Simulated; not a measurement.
# O_i (void) in Si3N4 (P6_3/m), charge −2

Wanted: the geometry of O_i (void) at charge −2 in Si3N4 (P6_3/m), and the states that it brings. We take a cell of 126 host atoms with 1 O put in.

Main program and level: unnamed code; plane-wave PAW DFT, PBEsol; relaxation and single points of a defect supercell at fixed charge in a uniform background.

**1. The structure**

The cell holds 127 atoms: 54 Si, 72 N and 1 O. Its edges and angles: a = 13.206 Å, b = 13.206 Å, c = 8.731 Å, α = 90.0°, β = 90.0°, γ = 120.0°. It derives from Si3N4 (space group P6_3/m). Nearest the centre at fractional (0.000, 1.000, 0.667): O127 at 0.00 Å, N117 at 2.52 Å, N121 at 2.52 Å, N112 at 2.52 Å, N76 at 2.52 Å, N69 at 2.52 Å, N84 at 2.52 Å, Si102 at 2.79 Å. The cell carries charge −2.

The host's dielectric constants go in as inputs: (4.29, 4.29, 4.37) for the electrons alone, (8.29, 8.29, 8.25) with the ions, from a response run on this crystal (DFPT, PBEsol) at that run's own cell.

The cell's shortest repeat is 8.7 Å.

**2. Relaxation, PBEsol**

Random displacements of about 0.05 Å break the site symmetry at the start, so that the relaxation can reach a distorted minimum if there is one. Forces are taken at one point at (¼, ¼, ¼). The cell holds 2 electrons more than the neutral one, with a uniform background that keeps it neutral on the whole.

Contents of qm2.relax/input.yaml:

```yaml
crystal:
  lattice:
    - [11.43668588, 6.60297367, 0.0]
    - [-11.43668588, 6.60297367, 0.0]
    - [0.0, 0.0, 8.73076733]
  atoms:
    - { symbol: Si, position: [0.01950046, 0.80655545, 0.25] }
    - { symbol: Si, position: [0.3528338, 0.47322211, 0.25] }
    - { symbol: Si, position: [0.68616713, 0.13988878, 0.25] }
    - { symbol: Si, position: [0.21294502, 0.01950046, 0.08333333] }
    - { symbol: Si, position: [0.54627835, 0.68616713, 0.08333333] }
    - { symbol: Si, position: [0.87961168, 0.3528338, 0.08333333] }
    - { symbol: Si, position: [0.13988878, 0.45372165, 0.08333333] }
    - { symbol: Si, position: [0.47322211, 0.12038832, 0.08333333] }
    - { symbol: Si, position: [0.80655545, 0.78705498, 0.08333333] }
    - { symbol: Si, position: [0.19344455, 0.21294502, 0.25] }
    - { symbol: Si, position: [0.52677789, 0.87961168, 0.25] }
    - { symbol: Si, position: [0.86011122, 0.54627835, 0.25] }
    - { symbol: Si, position: [0.12038832, 0.6471662, 0.25] }
    - { symbol: Si, position: [0.45372165, 0.31383287, 0.25] }
    - { symbol: Si, position: [0.78705498, 0.98049954, 0.25] }
    - { symbol: Si, position: [0.31383287, 0.86011122, 0.08333333] }
    - { symbol: Si, position: [0.6471662, 0.52677789, 0.08333333] }
    - { symbol: Si, position: [0.98049954, 0.19344455, 0.08333333] }
    - { symbol: "N", position: [0.0, 0.66666667, 0.25] }
    - { symbol: "N", position: [0.33333333, 0.33333333, 0.25] }
    - { symbol: "N", position: [0.66666667, 0.0, 0.25] }
    - { symbol: "N", position: [0.0, 0.33333333, 0.08333333] }
    - { symbol: "N", position: [0.33333333, 0.0, 0.08333333] }
    - { symbol: "N", position: [0.66666667, 0.66666667, 0.08333333] }
    - { symbol: "N", position: [0.21345843, 0.45653274, 0.25] }
    - { symbol: "N", position: [0.54679176, 0.12319941, 0.25] }
    - { symbol: "N", position: [0.8801251, 0.78986608, 0.25] }
    - { symbol: "N", position: [0.09025902, 0.8801251, 0.08333333] }
    - { symbol: "N", position: [0.42359235, 0.54679176, 0.08333333] }
    - { symbol: "N", position: [0.75692569, 0.21345843, 0.08333333] }
    - { symbol: "N", position: [0.12319941, 0.57640765, 0.08333333] }
    - { symbol: "N", position: [0.45653274, 0.24307431, 0.08333333] }
    - { symbol: "N", position: [0.78986608, 0.90974098, 0.08333333] }
    - { symbol: "N", position: [0.21013392, 0.09025902, 0.25] }
    - { symbol: "N", position: [0.54346726, 0.75692569, 0.25] }
    - { symbol: "N", position: [0.87680059, 0.42359235, 0.25] }
    - { symbol: "N", position: [0.1198749, 0.21013392, 0.08333333] }
    - { symbol: "N", position: [0.45320824, 0.87680059, 0.08333333] }
    - { symbol: "N", position: [0.78654157, 0.54346726, 0.08333333] }
    - { symbol: "N", position: [0.24307431, 0.78654157, 0.25] }
    - { symbol: "N", position: [0.57640765, 0.45320824, 0.25] }
    - { symbol: "N", position: [0.90974098, 0.1198749, 0.25] }
    - { symbol: Si, position: [0.01950046, 0.80655545, 0.58333333] }
    - { symbol: Si, position: [0.3528338, 0.47322211, 0.58333333] }
    - { symbol: Si, position: [0.68616713, 0.13988878, 0.58333333] }
    - { symbol: Si, position: [0.21294502, 0.01950046, 0.41666667] }
    - { symbol: Si, position: [0.54627835, 0.68616713, 0.41666667] }
    - { symbol: Si, position: [0.87961168, 0.3528338, 0.41666667] }
    - { symbol: Si, position: [0.13988878, 0.45372165, 0.41666667] }
    - { symbol: Si, position: [0.47322211, 0.12038832, 0.41666667] }
    - { symbol: Si, position: [0.80655545, 0.78705498, 0.41666667] }
    - { symbol: Si, position: [0.19344455, 0.21294502, 0.58333333] }
    - { symbol: Si, position: [0.52677789, 0.87961168, 0.58333333] }
    - { symbol: Si, position: [0.86011122, 0.54627835, 0.58333333] }
    - { symbol: Si, position: [0.12038832, 0.6471662, 0.58333333] }
    - { symbol: Si, position: [0.45372165, 0.31383287, 0.58333333] }
    - { symbol: Si, position: [0.78705498, 0.98049954, 0.58333333] }
    - { symbol: Si, position: [0.31383287, 0.86011122, 0.41666667] }
    - { symbol: Si, position: [0.6471662, 0.52677789, 0.41666667] }
    - { symbol: Si, position: [0.98049954, 0.19344455, 0.41666667] }
    - { symbol: "N", position: [0.0, 0.66666667, 0.58333333] }
    - { symbol: "N", position: [0.33333333, 0.33333333, 0.58333333] }
    - { symbol: "N", position: [0.66666667, 0.0, 0.58333333] }
    - { symbol: "N", position: [0.0, 0.33333333, 0.41666667] }
    - { symbol: "N", position: [0.33333333, 0.0, 0.41666667] }
    - { symbol: "N", position: [0.66666667, 0.66666667, 0.41666667] }
    - { symbol: "N", position: [0.21345843, 0.45653274, 0.58333333] }
    - { symbol: "N", position: [0.54679176, 0.12319941, 0.58333333] }
    - { symbol: "N", position: [0.8801251, 0.78986608, 0.58333333] }
    - { symbol: "N", position: [0.09025902, 0.8801251, 0.41666667] }
    - { symbol: "N", position: [0.42359235, 0.54679176, 0.41666667] }
    - { symbol: "N", position: [0.75692569, 0.21345843, 0.41666667] }
    - { symbol: "N", position: [0.12319941, 0.57640765, 0.41666667] }
    - { symbol: "N", position: [0.45653274, 0.24307431, 0.41666667] }
    - { symbol: "N", position: [0.78986608, 0.90974098, 0.41666667] }
    - { symbol: "N", position: [0.21013392, 0.09025902, 0.58333333] }
    - { symbol: "N", position: [0.54346726, 0.75692569, 0.58333333] }
    - { symbol: "N", position: [0.87680059, 0.42359235, 0.58333333] }
    - { symbol: "N", position: [0.1198749, 0.21013392, 0.41666667] }
    - { symbol: "N", position: [0.45320824, 0.87680059, 0.41666667] }
    - { symbol: "N", position: [0.78654157, 0.54346726, 0.41666667] }
    - { symbol: "N", position: [0.24307431, 0.78654157, 0.58333333] }
    - { symbol: "N", position: [0.57640765, 0.45320824, 0.58333333] }
    - { symbol: "N", position: [0.90974098, 0.1198749, 0.58333333] }
    - { symbol: Si, position: [0.01950046, 0.80655545, 0.91666667] }
    - { symbol: Si, position: [0.3528338, 0.47322211, 0.91666667] }
    - { symbol: Si, position: [0.68616713, 0.13988878, 0.91666667] }
    - { symbol: Si, position: [0.21294502, 0.01950046, 0.75] }
    - { symbol: Si, position: [0.54627835, 0.68616713, 0.75] }
    - { symbol: Si, position: [0.87961168, 0.3528338, 0.75] }
    - { symbol: Si, position: [0.13988878, 0.45372165, 0.75] }
    - { symbol: Si, position: [0.47322211, 0.12038832, 0.75] }
    - { symbol: Si, position: [0.80655545, 0.78705498, 0.75] }
    - { symbol: Si, position: [0.19344455, 0.21294502, 0.91666667] }
    - { symbol: Si, position: [0.52677789, 0.87961168, 0.91666667] }
    - { symbol: Si, position: [0.86011122, 0.54627835, 0.91666667] }
    - { symbol: Si, position: [0.12038832, 0.6471662, 0.91666667] }
    - { symbol: Si, position: [0.45372165, 0.31383287, 0.91666667] }
    - { symbol: Si, position: [0.78705498, 0.98049954, 0.91666667] }
    - { symbol: Si, position: [0.31383287, 0.86011122, 0.75] }
    - { symbol: Si, position: [0.6471662, 0.52677789, 0.75] }
    - { symbol: Si, position: [0.98049954, 0.19344455, 0.75] }
    - { symbol: "N", position: [0.0, 0.66666667, 0.91666667] }
    - { symbol: "N", position: [0.33333333, 0.33333333, 0.91666667] }
    - { symbol: "N", position: [0.66666667, 0.0, 0.91666667] }
    - { symbol: "N", position: [0.0, 0.33333333, 0.75] }
    - { symbol: "N", position: [0.33333333, 0.0, 0.75] }
    - { symbol: "N", position: [0.66666667, 0.66666667, 0.75] }
    - { symbol: "N", position: [0.21345843, 0.45653274, 0.91666667] }
    - { symbol: "N", position: [0.54679176, 0.12319941, 0.91666667] }
    - { symbol: "N", position: [0.8801251, 0.78986608, 0.91666667] }
    - { symbol: "N", position: [0.09025902, 0.8801251, 0.75] }
    - { symbol: "N", position: [0.42359235, 0.54679176, 0.75] }
    - { symbol: "N", position: [0.75692569, 0.21345843, 0.75] }
    - { symbol: "N", position: [0.12319941, 0.57640765, 0.75] }
    - { symbol: "N", position: [0.45653274, 0.24307431, 0.75] }
    - { symbol: "N", position: [0.78986608, 0.90974098, 0.75] }
    - { symbol: "N", position: [0.21013392, 0.09025902, 0.91666667] }
    - { symbol: "N", position: [0.54346726, 0.75692569, 0.91666667] }
    - { symbol: "N", position: [0.87680059, 0.42359235, 0.91666667] }
    - { symbol: "N", position: [0.1198749, 0.21013392, 0.75] }
    - { symbol: "N", position: [0.45320824, 0.87680059, 0.75] }
    - { symbol: "N", position: [0.78654157, 0.54346726, 0.75] }
    - { symbol: "N", position: [0.24307431, 0.78654157, 0.91666667] }
    - { symbol: "N", position: [0.57640765, 0.45320824, 0.91666667] }
    - { symbol: "N", position: [0.90974098, 0.1198749, 0.91666667] }
    - { symbol: O, position: [0.0, 1.0, 0.666667] }
  host:
    repeats: [1, 1, 3]
    atoms:
      - { symbol: Si, position: [0.01950046, 0.80655545, 0.75] }
      - { symbol: Si, position: [0.3528338, 0.47322211, 0.75] }
      # ... 40 more atoms of the perfect host
total_charge: -2
basis:
  ecutwfc: 420
  xc_grid: 2
hamiltonian:
  xc: pbesol
  pseudopotentials: { kind: paw, paw: { folder: soft_1 }, xc_functional: pbe }
kpoints:
  mp_grid: { grid: [1, 1, 1], shift: [0.25, 0.25, 0.25] }
scf:
  occupations: { method: fixed }
  max_iter: 100
output:
  forces: true
  charged_corrections:
    epsilon: [4.29, 4.29, 4.37]
    static_epsilon: [8.29, 8.29, 8.25]
    defect_position: [0.0, 1.0, 0.666667]
relax:
  f_tol: 0.02
  max_steps: 80
  random_displacement: { amplitude: 0.05, seed: 2158 }
checkpoint:
  write: "../qm2.relax.run"
  compress: false
  write_wavefunctions: true
  write_every: 100000
```

Run with:

```console
> dft run input.yaml --threads 4 --pin off --max-ram 15073MiB --backend cpu --events-out ev --progress --plain --runs-dir out
```

Numbers of over 12 decimals in the logs are rounded to 6 here.

What it wrote:

```text
[... repeated set-up lines and file paths are left out, and long positions are rounded to six places ...]
Engine: dft, aarch64-unknown-linux-gnu
Pseudopotentials: kind: paw
Pseudopotential: Si, paw, valence charge 4, recommended cutoff 420 eV (normal), soft_1/Si.paw
Pseudopotential: N, paw, valence charge 5, recommended cutoff 420 eV (normal), soft_1/N.paw
Pseudopotential: O, paw, valence charge 6, recommended cutoff 420 eV (normal), soft_1/O.paw
Functional definition: PBEsol
  exchange = pbesol_x
  correlation = pbesol_c
Crystal: 127 atoms, lattice volume = 1318.628 Å³
Basis set: ecut = 420 eV, 25805 PW (Γ), exchange–correlation on 180×180×120 points (8 copies of the dense FFT grid, shifted against one another)
Bands: 419, of which v1, the nominal top of the filled ones, is band 292 counted from 1 (291 counted from 0)
Symmetry: 1 space group operations
k-points: 1
Non-local potential: Si, projectors of the file, l = 0: 2, l = 1: 2, l = 2: 1
Non-local potential: N, projectors of the file, l = 0: 2, l = 1: 2, l = 2: 1
Non-local potential: O, projectors of the file, l = 0: 2, l = 1: 2, l = 2: 1
PAW form: soft (Blöchl's): semilocal exchange-correlation on the pseudo side does not see the compensation charge
PAW frozen core: Si, regenerated for the run's functional, and the local potential with it (the file was generated under x = pbe(κ = 0.804, μ = 0.219515), c = pbe(β = 0.066725))
PAW frozen core: N, regenerated for the run's functional, and the local potential with it (the file was generated under x = pbe(κ = 0.804, μ = 0.219515), c = pbe(β = 0.066725))
PAW frozen core: O, regenerated for the run's functional, and the local potential with it (the file was generated under x = pbe(κ = 0.804, μ = 0.219515), c = pbe(β = 0.066725))
PAW one-centre angular grid: Si, 110 points (default); XC on 64 Gauss nodes
PAW one-centre angular grid: N, 110 points (default); XC on 64 Gauss nodes
PAW one-centre angular grid: O, 110 points (default); XC on 64 Gauss nodes
Initial density: superposition of atomic densities (chi_scale 0.1, normalization cell), built separately for each of the 2 bonded fragments (scf.initial_density.interfragment_charge_transfer: auto; true builds it for the cell as a whole; [...]
Initial wavefunctions: pseudopotential atomic-orbital guess
Functional: x = pbesol(κ = 0.804, μ = 0.123457), c = pbesol(β = 0.046)
SCF iter   1: F=—  HF=-61588.293042 eV  |F-HF|=—  |Δ(HF+E_count)|=         —  Δρ=1.47e-1  dr2=3.05e2  ethr=3.10e-3  ⟨swp⟩=6.0  Hψ=1670  notcnv=0  defer=124
preconditioner: auto → Resta (q_TF=auto, 2.382 Å⁻¹)  ε∞=3.6  [insulator: Δε(μ)=5.058 eV  Ē_g=15.327 eV  n_scr=282 (ndim 8)  ℏωp=24.7 eV  f_vac=0.009  ε∞_Penn≈3.6]
SCF iter   2: F=—  HF=-61497.810063 eV  |F-HF|=—  |Δ(HF+E_count)|=    9.05e1  Δρ=5.48e-2  dr2=2.50e1  ethr=3.10e-3  ⟨swp⟩=4.0  Hψ=952  notcnv=0  defer=124
SCF iter   3: F=—  HF=-61496.710257 eV  |F-HF|=—  |Δ(HF+E_count)|=    1.10e0  Δρ=3.73e-2  dr2=1.83e1  ethr=3.10e-3  ⟨swp⟩=3.0  Hψ=692  notcnv=0  defer=122
SCF iter   4: F=—  HF=-61493.509594 eV  |F-HF|=—  |Δ(HF+E_count)|=    3.20e0  Δρ=1.76e-2  dr2=2.44e0  ethr=3.10e-3  ⟨swp⟩=3.0  Hψ=655  notcnv=0  defer=122
SCF iter   5: F=—  HF=-61493.197855 eV  |F-HF|=—  |Δ(HF+E_count)|=   3.12e-1  Δρ=3.45e-3  dr2=1.57e-1  ethr=4.18e-4  ⟨swp⟩=2.0  Hψ=649  notcnv=0  defer=125
SCF iter   6: F=—  HF=-61493.216753 eV  |F-HF|=—  |Δ(HF+E_count)|=   1.89e-2  Δρ=1.00e-3  dr2=2.75e-2  ethr=2.69e-5  ⟨swp⟩=2.0  Hψ=649  notcnv=0  defer=125
SCF iter   7: F=—  HF=-61493.222938 eV  |F-HF|=—  |Δ(HF+E_count)|=   6.19e-3  Δρ=3.75e-4  dr2=2.40e-3  ethr=4.72e-6  ⟨swp⟩=3.0  Hψ=526  notcnv=0  defer=125
SCF iter   8: F=—  HF=-61493.223682 eV  |F-HF|=—  |Δ(HF+E_count)|=   7.44e-4  Δρ=1.37e-4  dr2=4.25e-4  ethr=4.11e-7  ⟨swp⟩=2.0  Hψ=551  notcnv=0  defer=125
SCF iter   9: F=—  HF=-61493.224163 eV  |F-HF|=—  |Δ(HF+E_count)|=   4.81e-4  Δρ=1.10e-4  dr2=2.29e-4  ethr=7.28e-8  ⟨swp⟩=3.0  Hψ=592  notcnv=0  defer=125
SCF iter  10: F=-61493.224179 eV  HF=-61493.224177 eV  |F-HF|=2.01e-6  |Δ(HF+E_count)|=   1.45e-5  Δρ=2.36e-5  dr2=8.30e-6  ethr=1.71e-9  ⟨swp⟩=4.0  Hψ=1528  notcnv=0
SCF 1 converged in 10 iterations: F = -61493.224179 eV  dr2 = 8.30e-6
  greatest PAW one-centre occupation: 0.870 electrons in one spin orbital (limit 2), on the O atom at site 126 (counted from 0), in its partial waves of l = 0
relax step   1: F+E_penalty+E_count = -61493.22417926 eV  Δ(F+E_penalty+E_count) = +0.000e0 eV  max|allowed force component| = 3.280e0 eV/Å  Δτ_max = 0.0000 Å  (10 SCF iters, dr2 threshold 1.00e-5 eV, accepted)
[...]
relax step   2: F+E_penalty+E_count = -61497.79759827 eV  Δ(F+E_penalty+E_count) = -4.573e0 eV  max|allowed force component| = 2.298e0 eV/Å  Δτ_max = 0.1760 Å  (7 SCF iters, dr2 threshold 1.00e-4 eV, accepted)
relax step   3: F+E_penalty+E_count = -61500.44671667 eV  Δ(F+E_penalty+E_count) = -2.649e0 eV  max|allowed force component| = 9.571e-1 eV/Å  Δτ_max = 0.1930 Å  (6 SCF iters, dr2 threshold 1.00e-4 eV, accepted)
relax step   4: F+E_penalty+E_count = -61500.82182202 eV  Δ(F+E_penalty+E_count) = -3.751e-1 eV  max|allowed force component| = 1.628e0 eV/Å  Δτ_max = 0.1949 Å  (6 SCF iters, dr2 threshold 1.00e-4 eV, accepted)
relax step   5: F+E_penalty+E_count = -61501.38303579 eV  Δ(F+E_penalty+E_count) = -5.612e-1 eV  max|allowed force component| = 2.203e0 eV/Å  Δτ_max = 0.1952 Å  (6 SCF iters, dr2 threshold 1.00e-4 eV, accepted)
relax step   6: F+E_penalty+E_count = -61501.96427516 eV  Δ(F+E_penalty+E_count) = -5.812e-1 eV  max|allowed force component| = 1.440e0 eV/Å  Δτ_max = 0.1808 Å  (6 SCF iters, dr2 threshold 1.00e-4 eV, accepted)
relax step   7: F+E_penalty+E_count = -61502.25889947 eV  Δ(F+E_penalty+E_count) = -2.946e-1 eV  max|allowed force component| = 3.383e0 eV/Å  Δτ_max = 0.1913 Å  (6 SCF iters, dr2 threshold 1.00e-4 eV, accepted)
relax step   8: F+E_penalty+E_count = -61502.60822320 eV  Δ(F+E_penalty+E_count) = -3.493e-1 eV  max|allowed force component| = 3.783e-1 eV/Å  Δτ_max = 0.2000 Å  (6 SCF iters, dr2 threshold 1.00e-4 eV, accepted)
relax step   9: F+E_penalty+E_count = -61502.63410692 eV  Δ(F+E_penalty+E_count) = -2.588e-2 eV  max|allowed force component| = 2.354e-1 eV/Å  Δτ_max = 0.0681 Å  (6 SCF iters, dr2 threshold 8.94e-6 eV, accepted)
relax step  10: F+E_penalty+E_count = -61502.64356849 eV  Δ(F+E_penalty+E_count) = -9.462e-3 eV  max|allowed force component| = 3.260e-2 eV/Å  Δτ_max = 0.0221 Å  (5 SCF iters, dr2 threshold 3.46e-6 eV, accepted)
[...]
relax step  11: F+E_penalty+E_count = -61502.64381339 eV  Δ(F+E_penalty+E_count) = -2.449e-4 eV  max|allowed force component| = 1.457e-2 eV/Å  Δτ_max = 0.0027 Å  (6 SCF iters, accepted)
NSCF: frozen V_eff on 1 k-points
the band table was solved once a step of the walk had ended and its energy, with any forces and stress, was formed, with the checks that follow a solve (2152 applications of the Hamiltonian). They found nothing against the state; [...]
SCF converged after 6 iterations
Free energy (F): -61502.643813 eV
Harris-Foulkes:  -61502.643813 eV  (|F-HF|=2.90e-9)
Internal energy: -61502.643813 eV  (E = F + TS)
E sigma→0 (E₀):  -61502.643813 eV
Fermi energy:    8.831478 eV
--- Per-component energies (eV) ---
  E_band       = 548.906912
  E_kinetic    = 12149.837137
  E_local      = -18364.242871  (includes V_loc(G=0)·N_el)
  E_nonlocal   = 3727.972956
  E_hartree    = 6463.323223
  E_xc         = -7465.164885
  E_vxc        = -8249.260416  (∫ρ·V_xc dr)
  E_paw        = -35952.627388  (= ΣΔE_a)
  E_vpaw       = -1642.110535  (= ΣTr[D̂ρ^β])
  E_aug_tail   = 0.065332  (compensation charges beyond the density's cutoff)
  E_ewald      = -22065.569997
  E_core_change = 3.762680  (= ΣΔE_core)
  E_smearing   = -0.000000  (= −TS)
  E_closure    = -0.000000  (closes the sum)
  E_deformation_potential = -32.705793  (in the stress; not in F)
  Σ components = -61502.643813   (vs F -61502.643813, Δ=0.00e0)
--- Forces (eV/Å), atoms counted from 1 ---
  atom   1  Si    -0.00121069    -0.00053453    -0.00173499
  atom   2  Si     0.00235629     0.00111455    -0.00041705
  [... 66 atoms left out ...]
  atom  69  N     -0.00615888     0.00072097     0.00353907
  [... 6 atoms left out ...]
  atom  76  N     -0.00221350    -0.00239956     0.00018689
  [... 7 atoms left out ...]
  atom  84  N      0.00460457    -0.00224140     0.00297169
  [... 3 atoms left out ...]
  atom  88  Si     0.00031378    -0.00057898    -0.00077258
  [... 4 atoms left out ...]
  atom  93  Si     0.00917891    -0.00043755    -0.00832875
  [... 8 atoms left out ...]
  atom 102  Si    -0.00013377     0.00518979     0.00193342
  [... 9 atoms left out ...]
  atom 112  N      0.00369637     0.00097808     0.00308401
  [... 4 atoms left out ...]
  atom 117  N     -0.01121696     0.00156559     0.00185185
  [... 3 atoms left out ...]
  atom 121  N      0.00019172    -0.00520662    -0.00045919
  [... 5 atoms left out ...]
  atom 127  O     -0.00785523     0.00489251    -0.00071458
  max |Σ_I F_I| component: 2.14e-5 eV/Å
--- Charged-cell corrections in eV (Makov–Payne, q = -2.000 e, ε = [8.290, 8.290, 8.250]) ---
  F (periodic)     = -61502.643813  (uncorrected; the corrections below are reported, never added to it)
  E_corr1          = +0.873158  (monopole, q²α_M/2ε̄L, of the cell on which ε is isotropic)
  F Makov-Payne    = -61501.770655  (F + E_corr1; no measured alignment; for a localised charge, not one spread in a band: unchecked)
  no potential alignment in this run, which stands beside a crystal: run the host's input off dft write-host-input, and read the two finished runs by dft place-levels (neither reads a slab, a wire or a sheet, whose cell leaves a vacuum)
--- Band table (eV) ---
  k-point 0: bands = ["-9.9312", "-9.7774", "-9.6651", "-9.4370", [... 411 left out ...] "17.2143", "17.2274", "17.2567", "17.2768"]
--- Relaxed structure (11 steps of the walk, 11 accepted, 0 SCFs on fresh bases) ---
  F+E_penalty+E_count = -61502.64381339 eV   max|allowed force component| = 1.457e-2 eV/Å
  atoms:
    - { symbol: Si, position: [0.017497, 0.806504, 0.255164] }
    - { symbol: Si, position: [0.352143, 0.473301, 0.250012] }
    [... 66 atoms left out ...]
    - { symbol: N, position: [0.853832, 0.738357, 0.565665] }
    [... 6 atoms left out ...]
    - { symbol: N, position: [0.213241, 0.090894, 0.587089] }
    [... 7 atoms left out ...]
    - { symbol: N, position: [0.908707, 0.120945, 0.582978] }
    [... 3 atoms left out ...]
    - { symbol: Si, position: [0.213450, 0.017064, 0.753838] }
    [... 4 atoms left out ...]
    - { symbol: Si, position: [0.831509, 0.807882, 0.732930] }
    [... 8 atoms left out ...]
    - { symbol: Si, position: [0.980291, 0.193352, 0.749784] }
    [... 9 atoms left out ...]
    - { symbol: N, position: [0.109059, 0.870730, 0.759797] }
    [... 4 atoms left out ...]
    - { symbol: N, position: [0.776547, 0.905993, 0.750453] }
    [... 3 atoms left out ...]
    - { symbol: N, position: [0.120689, 0.211896, 0.751320] }
    [... 5 atoms left out ...]
    - { symbol: O, position: [-0.033111, 0.920804, 0.665458] }
```

Elapsed: 5.9 min, on 4 threads of Arm Neoverse V1, shared host; peak memory 3.1 GiB; 22 min of CPU time.

[end of part 1 of 2]

[Logs are printed without paths, hosts, clocks, repeated set-up lines and the standing remarks that a program may print on its own settings, such as how far it seeks lower states.]

[Hosts, paths, dates, database ids (printed as entryN), source tags and the programs' standing remarks are cut or masked in the printed files.]

[A defect's name tells the site on which it was built; relaxed atoms can leave that site.]

[For some hosts the program warned that the k-mesh of the response run may be too coarse for force constants and the static dielectric constant; such warnings are not shown here.]
